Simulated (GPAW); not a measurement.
# Al K ELNES/XANES of AlCr2 (I4/mmm) from DFT

What does one-electron theory with a core hole give for the Al K edge of AlCr2 (I4/mmm)?

Method: X-ray absorption from dipole matrix elements to empty bands, plane-wave PAW LDA, in GPAW 26.7.0.

## (1) The starting structure

Symmetry: I4/mmm, No. 139, tetragonal system. Conventional cell: a = 2.931 Å, b = 2.931 Å, c = 8.626 Å, α = 90.00°, β = 90.00°, γ = 90.00°. Nearest to Cr lie 4 Cr at 2.36 Å and 5 Al at 2.61 to 2.72 Å. Nearest to Al lie 10 Cr at 2.61 to 2.72 Å. Farther neighbours are not listed.

Coordinates:

```cif
data_structure
_symmetry_space_group_name_H-M 'P 1'
_symmetry_Int_Tables_number 1
_cell_length_a 4.7849
_cell_length_b 4.7849
_cell_length_c 4.7849
_cell_angle_alpha 144.333
_cell_angle_beta 144.333
_cell_angle_gamma 51.330
_cell_volume 37.05
loop_
_atom_site_label
_atom_site_type_symbol
_atom_site_fract_x
_atom_site_fract_y
_atom_site_fract_z
_atom_site_occupancy
Cr1 Cr 0.68451 0.68451 0.00000 1
Cr2 Cr 0.31549 0.31549 0.00000 1
Al3 Al 0.00000 0.00000 0.00000 1
```

## (2) The field without a hole

The ground state comes first: it tells whether the system has a gap, which decides how the excited electron is treated.

Input file scf.py:

```python
import numpy as np
from ase import Atoms
from ase.parallel import parprint, paropen
from gpaw import GPAW, PW, FermiDirac, Mixer, MixerDif, setup_paths
from gpaw.test import gen
setup_paths.insert(0, '.')
gen('Al', name='nch1s', xcname='LDA', corehole=(1, 0, 0), write_xml=True)
from gpaw.mpi import world
world.barrier()

atoms = Atoms('Cr2Al',
    cell=[[-1.46538967, 1.46538967, 4.31284226],
     [1.46538967, -1.46538967, 4.31284226],
     [1.46538967, 1.46538967, -4.31284226]],
    scaled_positions=[[0.68450727, 0.68450727, 0],
     [0.31549273, 0.31549273, 0],
     [0, 0, 0]],
    magmoms=[3.0, 3.0, 0.0],
    pbc=True)
atoms.calc = calc = GPAW(legacy_gpaw=True, mode=PW(430, force_complex_dtype=True), xc='LDA', setups={2: 'nch1s'},
    kpts={'size': (12, 12, 12), 'gamma': True}, occupations=FermiDirac(0.05),
    charge=0, mixer=MixerDif(0.05, 8, 50), maxiter=150,
    convergence={'density': 0.0001, 'eigenstates': 1e-6}, txt='scf.txt')
energy = atoms.get_potential_energy() + calc.get_reference_energy()
ef = calc.get_fermi_level()
out = dict(energy=energy, fermi=ef, forces=atoms.get_forces().tolist(), magmoms=atoms.get_magnetic_moments().tolist())
parprint(f'all-electron energy {energy:.4f} eV, Fermi level {ef:.4f} eV')
ev = np.array([[calc.get_eigenvalues(k, s) for k in range(len(calc.get_ibz_k_points()))] for s in range(calc.get_number_of_spins())])
out['homo'], out['lumo'], out['counts'] = ev[ev < ef].max(), ev[ev > ef].min(), sorted(set((ev < ef).sum((0, 2)).tolist()))
out['filled'] = (ev[:, 0] < ef).sum(1).tolist()
import json
with paropen('out.json', 'w') as f:
    json.dump(out, f)
```

On the command line:

```sh
OMP_NUM_THREADS=1 mpirun -n 4 gpaw python scf.py
```

Numbers of over 12 decimals in the logs are rounded to 6 here.

The log of the run:

```text
Input parameters:
  convergence: {density: 0.0001,
                eigenstates: 1e-06}
  kpts: {gamma: True,
         size: (12, 12, 12)}
  maxiter: 150
  mixer: {backend: pulay,
          beta: 0.05,
          method: difference,
          nmaxold: 8,
          weight: 50}
  mode: {ecut: 430.0,
         force_complex_dtype: True,
         name: pw}
  occupations: {fixmagmom: False,
                name: fermi-dirac,
                width: 0.05}
  setups: {2: nch1s}

Initialize ...

[... PAW data sets ...]

Reference energy: -63631.788037  # eV

Spin-polarized calculation.
Initial magnetic moment: 6.000000

[... convergence settings ...]
Symmetries present (total): 16
  [... symmetry matrices ...]

1728 k-points: 12 x 12 x 12 Monkhorst-Pack grid + [1/24,1/24,1/24]
163 k-points in the irreducible part of the Brillouin zone
       k-points in crystal coordinates                weights
   0:    -0.00000000   -0.00000000   -0.00000000          1/1728
   1:     0.08333333   -0.08333333   -0.00000000          4/1728
   2:     0.08333333   -0.08333333    0.08333333          4/1728
   3:     0.08333333   -0.00000000   -0.00000000          8/1728
   4:     0.08333333    0.08333333   -0.08333333          2/1728
   5:     0.16666667   -0.16666667   -0.00000000          4/1728
   6:     0.16666667   -0.16666667    0.08333333          8/1728
   7:     0.16666667   -0.16666667    0.16666667          4/1728
   8:     0.16666667   -0.08333333   -0.00000000         16/1728
   9:     0.16666667   -0.08333333    0.08333333          8/1728
          ...
 162:     0.50000000    0.50000000    0.50000000          1/1728

Wave functions: Plane wave expansion
  Cutoff energy: 430.000 eV
  Number of coefficients (min, max): 722, 762
  Pulay-stress correction: 0.000000 eV/Ang^3 (de/decut=0.000000)
  Using FFTW library
  Wavefunction extrapolation:
    Improved wavefunction reuse through dual PAW basis

Occupation numbers: Fermi-Dirac:
  width: 0.0500  # eV

Eigensolver
   Davidson(niter=2)

Densities:
  Coarse grid: 24*24*24 grid
  Fine grid: 48*48*48 grid
  Total Charge: 0.000000

Density mixing:
  Method: difference
  Backend: pulay
  Linear mixing parameter: 0.05
  old densities: 8
  Width of damping distribution: 1.1
  Damping of long wavelength oscillations: 50

[... Hamiltonian set-up ...]
Number of atoms: 3
Number of atomic orbitals: 22
Number of bands in calculation: 17
Number of valence electrons: 15
Bands to converge: occupied

... initialized

Initializing position-dependent things.

Density initialized from atomic densities
Creating initial wave functions:
  17 bands from LCAO basis set

       Cr

       Cr

       Al

Atomic positions and initial magnetic moments

Positions:
   0 Cr    -0.000000    0.000000    5.904344    ( 0.0000,  0.0000,  3.0000)
   1 Cr     0.000000   -0.000000    2.721341    ( 0.0000,  0.0000,  3.0000)
   2 Al     0.000000    0.000000    0.000000    ( 0.0000,  0.0000,  0.0000)

Unit cell:
           periodic     x           y           z      points  spacing
  1. axis:    yes   -1.465390    1.465390    4.312842    24     0.1156
  2. axis:    yes    1.465390   -1.465390    4.312842    24     0.1156
  3. axis:    yes    1.465390    1.465390   -4.312842    24     0.0863

  Lengths:   4.784908   4.784908   4.784908
  Angles:  144.332941 144.332941  51.329719

Effective grid spacing dv^(1/3) = 0.1389

iter:   1   -24.796998                   +6.0018
iter:   2   -25.797933   -0.87  -0.98    +3.3438
iter:   3   -25.957456   -1.27  -1.02    +0.5587
iter:   4   -25.712127   -0.70  -1.13    +0.4820
iter:   5   -25.668081   -1.50  -1.37    +0.3540
iter:   6   -25.668762   -1.73  -1.55    +0.1425
iter:   7   -25.760416   -1.55  -1.74    +0.0905
iter:   8   -25.670184   -1.34  -1.57    +0.0163
iter:   9   -25.664390   -2.09  -2.02    +0.0087
iter:  10   -25.668710c  -2.53  -2.37    +0.0066
iter:  11   -25.664440c  -2.69  -2.17    +0.0052
iter:  12   -25.664847c  -3.00  -2.68    +0.0024
iter:  13   -25.665008c  -3.24  -2.84    +0.0021
iter:  14   -25.665178c  -3.41  -2.83    +0.0017
iter:  15   -25.665190c  -3.77  -2.88    +0.0005
iter:  16   -25.665124c  -3.59  -3.00    +0.0006
[...]
iter:  26   -25.665184c  -4.84  -3.89    -0.0000
iter:  27   -25.665170c  -4.67  -3.47    +0.0000
iter:  28   -25.665168c  -5.35  -3.99    +0.0000
iter:  29   -25.665168c  -5.78  -4.20c   +0.0000
iter:  30   -25.665169c  -5.85  -4.23c   +0.0000
iter:  31   -25.665169c  -5.83  -4.30c   +0.0000
iter:  32   -25.665169c  -6.07c -4.34c   +0.0000

Converged after 32 iterations.

Dipole moment: (-0.000000, 0.000000, -0.000000) |e|*Ang

Total magnetic moment: (0.000000, 0.000000, 0.000005)
Local magnetic moments:
   0 Cr ( 0.000000,  0.000000,  0.000003)
   1 Cr ( 0.000000,  0.000000,  0.000003)
   2 Al ( 0.000000,  0.000000,  0.000000)

Energy contributions relative to reference atoms: (reference = -63631.788037)

Kinetic:        -13.363783
Potential:       +5.769940
External:        +0.000000
XC:             -18.272625
Entropy (-ST):   -0.023334
Local:           +0.212966
SIC:             +0.000000
--------------------------
Free energy:    -25.676836
Extrapolated:   -25.665169

Spin contamination: 0.000005 electrons
Showing only first 2 kpts
                      Up                     Down
 Kpt  Band  Eigenvalues  Occupancy  Eigenvalues  Occupancy
  0     5      9.63981    0.66197      9.63981    0.66195
  0     6      9.63981    0.66197      9.63981    0.66195
  0     7      9.86749    0.02020      9.86750    0.02020
  0     8      9.86749    0.02020      9.86750    0.02020

  1     5      9.07126    0.99999      9.07126    0.99999
  1     6      9.58086    0.86425      9.58086    0.86424
  1     7      9.61917    0.74742      9.61917    0.74741
  1     8     10.23594    0.00001     10.23594    0.00001

Fermi level: 9.67341

No gap
No difference between direct/indirect transitions

Forces in eV/Ang:
  0 Cr    0.00000   -0.00000    0.42939
  1 Cr    0.00000    0.00000   -0.42939
  2 Al   -0.00000   -0.00000    0.00000
Scalar-relativistic atomic LDA calculation for Al (Aluminium, Z=13)
Core hole in 1s state (1s occupation: 2.0)
450 radial gridpoints.
|------------------------------------------------|
|------------------------------------------------|
[... the atom generator's iteration count ...]

Energy contributions:
-------------------------
Kinetic:     +241.907748
XC:           -17.475820
Potential:   -466.184455
-------------------------
Total:       -241.752526

state      eigenvalue         ekin         rmax
-----------------------------------------------
1s^2.0 :   -55.275624    79.068605        0.079
2s^2.0 :    -3.950529    10.716381        0.498
2p^6.0 :    -2.562254     9.904148        0.428
3s^2.0 :    -0.287726     1.129441        2.062
3p^1.0 :    -0.102289     0.654006        2.636
-----------------------------------------------
(units: Bohr and Hartree)

Generating PAW setup
Kinetic energy of the core from tauc = 239.438228
Cutoffs:
rc(s)=2.050
rc(p)=2.050
rc(d)=2.050
rc(vbar)=1.845
rc(comp)=2.050
rc(nct)=2.050

Kinetic energy of the core states: 238.994859
Charge: 0.0
Core electrons: 10.0
Valence electrons: 3.0
Pseudo-core charge: 0.393537
Shape function alpha=2.380
Pseudo-electron charge 3.499916
state    eigenvalue         norm
--------------------------------
3s(2) :    -0.287726     1.053448
*s    :     0.712274
3p(1) :    -0.102289     0.999482
*p    :     0.897711
*d    :     0.000000
--------------------------------

Diagonalizing with gridspacing h=0.050

state   all-electron     PAW
-------------------------------
3s:      -0.287726    -0.287811
3p:      -0.102289    -0.102345
*d:                    0.027274
*f:                    0.064816
-------------------------------
all-electron energy -63657.4532 eV, Fermi level 9.6734 eV
```

Elapsed: 68 s, on 4 MPI ranks of Intel Xeon Platinum 8488C (Sapphire Rapids), shared host; peak memory 0.32 GiB.

The mesh shows no gap, so the system is treated as a metal and the core electron is put at the Fermi level (neutral cell).

## (3) Spectrum without a core hole, Al atom 3

This cheap baseline ignores the attraction of the hole: it shows the absorber's empty states as they are in the ground state. The data set with a hole of occupation 0 only carries the core orbital.

The absorber has 8 Cr at 2.61 Å, 2 Cr at 2.72 Å and 4 Al at 2.93 Å (14-fold, site symmetry 4/mmm).

Input file xas.py:

```python
import numpy as np
from ase import Atoms
from ase.parallel import parprint, paropen
from gpaw import GPAW, PW, FermiDirac, Mixer, MixerDif, setup_paths
from gpaw.test import gen
setup_paths.insert(0, '.')
gen('Al', name='nch1s', xcname='LDA', corehole=(1, 0, 0), write_xml=True)
from gpaw.mpi import world
world.barrier()

atoms = Atoms('Cr2Al',
    cell=[[-1.46538967, 1.46538967, 4.31284226],
     [1.46538967, -1.46538967, 4.31284226],
     [1.46538967, 1.46538967, -4.31284226]],
    scaled_positions=[[0.68450727, 0.68450727, 0],
     [0.31549273, 0.31549273, 0],
     [0, 0, 0]],
    magmoms=[3.0, 3.0, 0.0],
    pbc=True)
atoms.calc = calc = GPAW(legacy_gpaw=True, mode=PW(430, force_complex_dtype=True), xc='LDA', setups={2: 'nch1s'},
    kpts={'size': (16, 16, 16), 'gamma': True}, occupations=FermiDirac(0.1),
    charge=0, mixer=MixerDif(0.05, 8, 50), maxiter=150,
    convergence={'density': 0.0001, 'eigenstates': 1e-6}, txt='scf.txt')
energy = atoms.get_potential_energy() + calc.get_reference_energy()
ef = calc.get_fermi_level()
out = dict(energy=energy, fermi=ef, forces=atoms.get_forces().tolist(), magmoms=atoms.get_magnetic_moments().tolist())
parprint(f'all-electron energy {energy:.4f} eV, Fermi level {ef:.4f} eV')
ev = np.array([[calc.get_eigenvalues(k, s) for k in range(len(calc.get_ibz_k_points()))] for s in range(calc.get_number_of_spins())])
out['homo'], out['lumo'], out['counts'] = ev[ev < ef].max(), ev[ev > ef].min(), sorted(set((ev < ef).sum((0, 2)).tolist()))
out['filled'] = (ev[:, 0] < ef).sum(1).tolist()

from ase.units import Ha
from gpaw.xas import dipole_matrix_elements
nb = int(calc.get_number_of_electrons() / 2) + 35
top = nb
nscf = calc.fixed_density(kpts={'size': (10, 10, 10), 'gamma': True},
    convergence={'eigenstates': 1.0}, txt='nscf.txt')
nscf.diagonalize_full_hamiltonian(nbands=nb)
cell = atoms.cell.array
ops = [cell.T @ U.T @ np.linalg.inv(cell.T) for U in nscf.wfs.kd.symmetry.op_scc]
E = np.arange(-25, 34, 0.1)
fwhm = np.interp(E, [4, 25], [0.9, 3.5])
Y, X, zero, highest = 0, 0, 1e9, 1e9
for spin in range(nscf.get_number_of_spins()):
    wfs = nscf.wfs
    mine = wfs.bd.get_slice()  # this rank's bands
    A = dipole_matrix_elements(wfs.setups[2])
    eps = np.zeros((wfs.kd.nibzkpts, nb))
    d = np.zeros((3, A.shape[1], wfs.kd.nibzkpts, nb), complex)
    for kpt in wfs.kpt_u:
        if kpt.s == spin and 2 in kpt.P_ani:
            eps[kpt.k, mine] = kpt.eps_n * Ha
            d[:, :, kpt.k, mine] = (kpt.weight * wfs.nspins / 2) ** 0.5 * np.inner(A, kpt.P_ani[2])
    world.sum(eps)
    world.sum(d)
    T = np.einsum('amkn,bmkn->abkn', d, d.conj()).real
    T = sum(np.einsum('ai,ijkn,bj->abkn', R, T, R) for R in ops) / len(ops)
    empty = eps > ef
    zero, highest = min(zero, eps[empty].min()), min(highest, eps[:, top - 1].min())
    lines = [(eps, T, empty)] if spin == 0 else lines + [(eps, T, empty)]
for eps, T, empty in lines:
    f = np.einsum('aakn->akn', T).reshape(3, -1)
    x = eps.ravel() - zero
    w = np.interp(x, E, fwhm) / 2.35482
    g = np.exp(-0.5 * ((E[:, None] - x) / w) ** 2) / (w * (2 * np.pi) ** 0.5)
    Y = Y + (f * empty.ravel()) @ g.T
    X = X + (f * ~empty.ravel()) @ g.T
out.update(E=E.round(2).tolist(), xas=Y.tolist(), xes=X.tolist(), zero=zero, valid=highest - zero, nk=len(eps), nb=nb)
for i in range(0, len(E), 10):
    parprint(f'{E[i]:7.2f}', *(f'{v:10.3e}' for v in Y[:, i]))
import json
with paropen('out.json', 'w') as f:
    json.dump(out, f)
```

On the command line:

```sh
OMP_NUM_THREADS=1 mpirun -n 4 gpaw python xas.py
```

The log of the run:

```text
Input parameters:
  convergence: {density: 0.0001,
                eigenstates: 1e-06}
  kpts: {gamma: True,
         size: (16, 16, 16)}
  maxiter: 150
  mixer: {backend: pulay,
          beta: 0.05,
          method: difference,
          nmaxold: 8,
          weight: 50}
  mode: {ecut: 430.0,
         force_complex_dtype: True,
         name: pw}
  occupations: {fixmagmom: False,
                name: fermi-dirac,
[...]
3s:      -0.287726    -0.287811
3p:      -0.102289    -0.102345
*d:                    0.027274
*f:                    0.064816
-------------------------------
all-electron energy -63657.4556 eV, Fermi level 9.6858 eV
 -25.00 1.421e-253 1.421e-253 1.241e-252
 -24.00 8.314e-244 8.314e-244 6.869e-243
 -23.00 3.103e-234 3.103e-234 2.422e-233
 -22.00 7.393e-225 7.393e-225 5.438e-224
[...]
32.00  1.467e-05  1.467e-05  1.293e-05
  33.00  1.105e-05  1.105e-05  1.042e-05
[key lines of the parts left out:]
Converged after 36 iterations.
Dipole moment: (0.000000, 0.000000, 0.000000) |e|*Ang
Free energy:    -25.708934
Fermi level: 9.68578
```

Elapsed: 3.4 min, on 4 MPI ranks; peak memory 0.45 GiB.

The Al K spectrum, Al atom 3, no core hole (energy from the lowest empty level; intensity scaled to a mean of 1 over the first 20 eV; polarised curves are means over the symmetry-equivalent atoms):

| E (eV) | isotropic | ε ⊥ c | ε ∥ c |
| --- | --- | --- | --- |
| -2.0 | 0.00 | 0.00 | 0.00 |
| -1.4 | 0.00 | 0.00 | 0.00 |
| -0.8 | 0.00 | 0.01 | 0.00 |
| -0.2 | 0.06 | 0.07 | 0.03 |
| 0.4 | 0.17 | 0.16 | 0.17 |
| 1.0 | 0.25 | 0.17 | 0.40 |
| 1.6 | 0.45 | 0.37 | 0.60 |
| 2.2 | 0.60 | 0.62 | 0.54 |
| 2.8 | 0.57 | 0.61 | 0.47 |
| 3.4 | 0.57 | 0.60 | 0.52 |
| 4.0 | 0.51 | 0.56 | 0.41 |
| 4.6 | 0.42 | 0.49 | 0.27 |
| 5.2 | 0.58 | 0.74 | 0.26 |
| 5.8 | 0.85 | 1.09 | 0.37 |
| 6.4 | 1.02 | 1.26 | 0.55 |
| 7.0 | 1.27 | 1.47 | 0.87 |
| 7.6 | 1.42 | 1.56 | 1.14 |
| 8.2 | 1.41 | 1.47 | 1.29 |
| 8.8 | 1.39 | 1.42 | 1.34 |
| 9.4 | 1.39 | 1.40 | 1.38 |
| 10.0 | 1.32 | 1.28 | 1.41 |
| 10.6 | 1.22 | 1.10 | 1.47 |
| 11.2 | 1.21 | 0.95 | 1.74 |
| 11.8 | 1.25 | 0.87 | 1.99 |
| 12.4 | 1.23 | 0.91 | 1.87 |
| 13.0 | 1.24 | 1.10 | 1.50 |
| 13.6 | 1.29 | 1.33 | 1.21 |
| 14.2 | 1.31 | 1.42 | 1.08 |
| 14.8 | 1.27 | 1.39 | 1.03 |
| 15.4 | 1.23 | 1.33 | 1.02 |
| 16.0 | 1.17 | 1.25 | 1.02 |
| 16.6 | 1.11 | 1.16 | 1.03 |
| 17.2 | 1.08 | 1.09 | 1.06 |
| 17.8 | 1.08 | 1.08 | 1.09 |
| 18.4 | 1.09 | 1.08 | 1.10 |
| 19.0 | 1.07 | 1.06 | 1.10 |
| 19.6 | 1.04 | 1.02 | 1.07 |
| 20.2 | 1.00 | 0.99 | 1.01 |
| 20.8 | 0.95 | 0.97 | 0.93 |
| 21.4 | 0.90 | 0.93 | 0.85 |
| 22.0 | 0.84 | 0.87 | 0.78 |
| 22.6 | 0.77 | 0.80 | 0.72 |
| 23.2 | 0.71 | 0.72 | 0.69 |
| 23.8 | 0.67 | 0.65 | 0.70 |
| 24.4 | 0.65 | 0.61 | 0.74 |
| 25.0 | 0.65 | 0.59 | 0.78 |
| 25.6 | 0.67 | 0.59 | 0.82 |
| 26.2 | 0.68 | 0.60 | 0.84 |
| 26.8 | 0.70 | 0.64 | 0.84 |
| 27.4 | 0.74 | 0.69 | 0.84 |

Main maxima below 24 eV (height): 2.2 eV (0.60), 7.8 eV (1.43) and 14.1 eV (1.31). A K edge sees empty p states on the absorber.

The same matrix elements for filled bands give the Al K emission of Al atom 3 (ground-state approximation; energy from the lowest empty level, largest value 1):

| E (eV) | emission |
| --- | --- |
| -24.00 | 0.00 |
| -23.25 | 0.00 |
| -22.50 | 0.00 |
| -21.75 | 0.00 |
| -21.00 | 0.00 |
| -20.25 | 0.00 |
| -19.50 | 0.00 |
| -18.75 | 0.00 |
| -18.00 | 0.00 |
| -17.25 | 0.00 |
| -16.50 | 0.00 |
| -15.75 | 0.00 |
| -15.00 | 0.00 |
| -14.25 | 0.00 |
| -13.50 | 0.00 |
| -12.75 | 0.00 |
| -12.00 | 0.00 |
| -11.25 | 0.00 |
| -10.50 | 0.00 |
| -9.75 | 0.00 |
| -9.00 | 0.01 |
| -8.25 | 0.03 |
| -7.50 | 0.07 |
| -6.75 | 0.11 |
| -6.00 | 0.16 |
| -5.25 | 0.25 |
| -4.50 | 0.50 |
| -3.75 | 0.79 |
| -3.00 | 0.98 |
| -2.25 | 0.89 |
| -1.50 | 0.85 |
| -0.75 | 0.48 |
| 0.00 | 0.09 |
| 0.75 | 0.00 |
| 1.50 | 0.00 |
| 2.25 | 0.00 |
| 3.00 | 0.00 |

Emission maxima: -2.8 eV (1.00).

## (4) Supercell without a hole, the energy reference

The photon energy needs a difference of total energies, so the cell and mesh of the coming hole run are first run without a hole.

Edit scf.py of step 2 so:

```diff
@@ -10,13 +10,25 @@
 
-atoms = Atoms('Cr2Al',
-    cell=[[-1.46538967, 1.46538967, 4.31284226],
-     [1.46538967, -1.46538967, 4.31284226],
-     [1.46538967, 1.46538967, -4.31284226]],
-    scaled_positions=[[0.68450727, 0.68450727, 0],
-     [0.31549273, 0.31549273, 0],
-     [0, 0, 0]],
-    magmoms=[3.0, 3.0, 0.0],
+atoms = Atoms('Cr10Al5',
+    cell=[[1.46538967, 4.396169, -4.31284226],
+     [4.396169, -1.46538967, -4.31284226],
+     [-4.396169, 1.46538967, -4.31284226]],
+    scaled_positions=[[0, 0.31549273, 0.31549273],
+     [0.2, 0.51549273, 0.91549273],
+     [0.4, 0.71549273, 0.51549273],
+     [0.6, 0.91549273, 0.11549273],
+     [0.8, 0.11549273, 0.71549273],
+     [0, 0.68450727, 0.68450727],
+     [0.2, 0.88450727, 0.28450727],
+     [0.4, 0.08450727, 0.88450727],
+     [0.6, 0.28450727, 0.48450727],
+     [0.8, 0.48450727, 0.08450727],
+     [0, 0, 0],
+     [0.2, 0.2, 0.6],
+     [0.4, 0.4, 0.2],
+     [0.6, 0.6, 0.8],
+     [0.8, 0.8, 0.4]],
+    magmoms=[3.0, 3.0, 3.0, 3.0, 3.0, 3.0, 3.0, 3.0, 3.0, 3.0, 0.0, 0.0, 0.0, 0.0, 0.0],
     pbc=True)
-atoms.calc = calc = GPAW(legacy_gpaw=True, mode=PW(430, force_complex_dtype=True), xc='LDA', setups={2: 'nch1s'},
-    kpts={'size': (12, 12, 12), 'gamma': True}, occupations=FermiDirac(0.05),
+atoms.calc = calc = GPAW(legacy_gpaw=True, mode=PW(430, force_complex_dtype=True), xc='LDA', setups={10: 'nch1s'},
+    kpts={'size': (4, 4, 4), 'gamma': True}, occupations=FermiDirac(0.1),
     charge=0, mixer=MixerDif(0.05, 8, 50), maxiter=150,
```

On the command line:

```sh
OMP_NUM_THREADS=1 mpirun -n 4 gpaw python scf.py
```

The log of the run:

```text
Input parameters:
  convergence: {density: 0.0001,
                eigenstates: 1e-06}
  kpts: {gamma: True,
         size: (4, 4, 4)}
  maxiter: 150
  mixer: {backend: pulay,
          beta: 0.05,
          method: difference,
          nmaxold: 8,
          weight: 50}
  mode: {ecut: 430.0,
         force_complex_dtype: True,
         name: pw}
  occupations: {fixmagmom: False,
                name: fermi-dirac,
[...]
3s(2) :    -0.287726     1.053448
*s    :     0.712274
3p(1) :    -0.102289     0.999482
*p    :     0.897711
*d    :     0.000000
--------------------------------

Diagonalizing with gridspacing h=0.050

state   all-electron     PAW
-------------------------------
3s:      -0.287726    -0.287811
3p:      -0.102289    -0.102345
*d:                    0.027274
*f:                    0.064816
-------------------------------
all-electron energy -318287.2742 eV, Fermi level 9.6815 eV
[key lines of the parts left out:]
Converged after 44 iterations.
Dipole moment: (-0.000000, -0.000000, -0.000000) |e|*Ang
Free energy:   -128.542977
Fermi level: 9.68148
```

Run time: 1.8 min. Hardware: 4 MPI ranks; peak memory 0.56 GiB.

Reference energy: -318287.274 eV with the cores included.

(Continued in part 2 of 3.)

[Banner, clock and machine lines of the logs are left out without a mark of their own.]

[Logs are printed without paths, hosts, clocks, repeated set-up lines and the standing remarks that a program may print on its own settings, such as how far it seeks lower states.]

[Hosts, paths, dates, database ids (printed as entryN), source tags and the programs' standing remarks are cut or masked in the printed files.]

[Lists of maxima count a maximum above −3 eV only where it reaches 4 % of the highest in the window and stands out from its surroundings by 2 % of it (1.5 % where it reaches 55 %); shoulders and weaker maxima are passed over, and of the rest the first, up to two pre-edge ones and the few strongest are named.]
